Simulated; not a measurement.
An input for the program (NaNbO3 (Lueshite)):

```yaml
crystal:
  lattice:
    - [3.906, 0.0, 0.0]
    - [0.0, 3.906, 0.0]
    - [0.0, 0.0, 3.906]
  atoms:
    - { symbol: Na, position: [0.0, 0.0, 0.0] }
    - { symbol: Nb, position: [0.5, 0.5, 0.5] }
    - { symbol: O, position: [0.5, 0.5, 0.0] }
    - { symbol: O, position: [0.0, 0.5, 0.5] }
    - { symbol: O, position: [0.5, 0.0, 0.5] }
kpoints:
  mp_grid: { grid: [6, 6, 6] }
hamiltonian:
  xc: lda
  pseudopotentials: { kind: paw, paw: { folder: "./paw" } }
scf:
  occupations: { method: fixed }
  n_extra_bands: 40
output:
  optics: { e_range: [0, 25], de: 0.1, sigma: 0.2 }
```

The database entry behind the starting cell is an old determination (1925), so it need not match the best structure at ambient conditions.

```sh
dft run input.yaml --threads 3 --pin off --max-ram 92160MiB --backend cuda --events-out ev --progress --plain --runs-dir out --devices 1 --max-vram 13GiB
```

Q: Estimate wall time and host memory on 1 × NVIDIA H100 80GB HBM3 (shared by 6 runs) with 3 threads of AMD EPYC 7R13 (Zen 3), shared host.

It took 22 s; on shared hardware allow 11 s to 44 s. Peak host memory was 1.2 GiB.

[Paths, hosts, dates, memory and timing lines, banners, echoed tables and standing remarks are left out of the program output.]

[Logs are printed without paths, hosts, clocks, repeated set-up lines and the standing remarks that a program may print on its own settings, such as how far it seeks lower states.]

[Runs of the session that timed out or met a known fault of the program may be left out.]

[Cells called generated may have been cut or substituted from an entry of the Crystallography Open Database or the Materials Project.]

[Hosts, paths, dates, database ids (printed as entryN), source tags and the programs' standing remarks are cut or masked in the printed files.]
